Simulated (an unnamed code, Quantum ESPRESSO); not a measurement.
# CsH (Pm-3m): potentials for phonons

Wanted: the same phonon run on CsH (Pm-3m) at several levels.

Calculated with Quantum ESPRESSO 7.5; DFT LDA, scalar-relativistic, plane waves, PseudoDojo norm-conserving pseudopotentials.

## (1) The structure

Symmetry: Pm-3m, No. 221, cubic system. Conventional cell: a = 3.818 Å, b = 3.818 Å, c = 3.818 Å, α = 90.00°, β = 90.00°, γ = 90.00°. Cs has 8 H at 3.31 Å nearest. Nearest to H lie 8 Cs at 3.31 Å. Farther neighbours are not listed.

## (2) A first look

Before anything dear is run, a loose run with smearing shows whether this is a metal and how far the cell is from rest.

probe.in

```
 &control
    calculation='scf',
    prefix='x',
    outdir='./tmp',
    pseudo_dir='./pseudo',
    tprnfor=.true.,
    tstress=.true.,
    verbosity='high',
 /
 &system
    ibrav=0,
    nat=2,
    ntyp=2,
    ecutwfc=74.0,
    occupations='smearing',
    smearing='gaussian',
    degauss=0.01,
 /
 &electrons
    conv_thr=1.0d-07,
    mixing_beta=0.7,
    electron_maxstep=100,
 /
ATOMIC_SPECIES
 Cs    132.9055  Cs.upf
 H       1.0080  H.upf
CELL_PARAMETERS angstrom
     3.818408540    0.000000000    0.000000000
     0.000000000    3.818408540    0.000000000
     0.000000000    0.000000000    3.818408540
ATOMIC_POSITIONS crystal
 Cs     0.000000000   0.000000000   0.000000000
 H      0.500000000   0.500000000   0.500000000
K_POINTS automatic
 6 6 6 0 0 0
```

Launch:

```
OMP_NUM_THREADS=1 mpirun -n 2 pw.x -nk 2 -in probe.in > probe.out
```

Planned after this: relaxation; ground state; linear response at Γ; modes with the sum rule; modes along a direction of q (1 0 0); relaxing the cell and atoms, LDA, GBRV ultrasoft; ground state, LDA, GBRV ultrasoft; linear response at Γ, LDA, GBRV ultrasoft; zone-centre analysis, LDA, GBRV ultrasoft; all levels side by side; A second program; the two compared: QE PseudoDojo and the unnamed code, PseudoDojo. Settings of the main run: cutoff 74 Ry, 6×6×6 k-mesh, fixed occupations, response threshold 1.00e-18, field response on, q point (0, 0, 0).

Before running: what should come out for the highest mode moved by the LO-TO term; and largest difference from the unnamed code, PseudoDojo?

Counted from their means, the levels span 0.5 % in volume and 1.0 % in the highest listed mode, with one functional throughout. At the LDA level the optical modes of CsH (Pm-3m) at the zone centre (no LO-TO term) lie at 416 cm⁻¹. Along the directions run, the highest mode that the macroscopic field moves lies at 710 cm⁻¹.

| Item | Value |
| --- | --- |
| volume per atom | 24.0 Å³ |
| gap on the k-mesh | 2.42 eV |
| highest optical zone-centre mode (no LO-TO term) | 415.6 cm⁻¹ |
| highest mode moved by the LO-TO term | 710.0 cm⁻¹ |
| mean high-frequency dielectric constant | 4.25 |
| largest Born charge in size (third of the trace) | 1.18 e |
| mean static dielectric constant | 12.4 |
| imaginary optical modes at the zone centre, first level (no q mesh in this session) | none |
| highest listed optical mode, LDA with PseudoDojo NC | 415.6 cm⁻¹ |
| highest listed optical mode, LDA with GBRV ultrasoft | 419.8 cm⁻¹ |
| largest difference from the unnamed code, PseudoDojo | 0.04 cm⁻¹ |

Lattice motion raises the mean dielectric constant from 4.252 to 12.40. The Lyddane-Sachs-Teller relation holds: (ωLO/ωTO)² is 2.92 and ε₀/ε∞ is 2.92. QE PseudoDojo and the unnamed code, PseudoDojo agree to 0.04 cm⁻¹ (0.010 % of the highest mode compared) on all solved modes but the acoustic ones at Γ, without the LO-TO term. The highest LO mode, which hangs on the field response, is 710 against 708 cm⁻¹. These are harmonic frequencies at zero temperature: anharmonic shifts and linewidths and thermal expansion are left out. Spin-orbit coupling is left out, which can matter for the heavy elements here. The LDA runs differ in the fit of the correlation energy, Perdew-Zunger in some and Perdew-Wang in others. The unnamed code's log warns that force constants on this k mesh are to be taken as unconverged, an error that the frequencies of both programs share. The structure comes from a database and need not be the phase that is stable at ambient conditions.

Measured cost of this study's runs, whether or not they are used above (LDA, CsH, 2 atoms, k-mesh 6×6×6), on shared hosts:

| program | run | cutoff | hardware | runs | wall time |
| --- | --- | --- | --- | --- | --- |
| unnamed code | DFPT phonons | 1006.8 eV | 2 threads of AMD EPYC 9R45 (Zen 5) | 1 | 12 s |

Each time is that of one step. Some steps read the files of earlier runs, which need not all be listed here.

[Host names and launcher messages were left out of these logs when they were recorded.]

[Logs are printed without paths, hosts, clocks, repeated set-up lines and the standing remarks that a program may print on its own settings, such as how far it seeks lower states.]

[Hosts, paths, dates, database ids (printed as entryN), source tags and the programs' standing remarks are cut or masked in the printed files.]
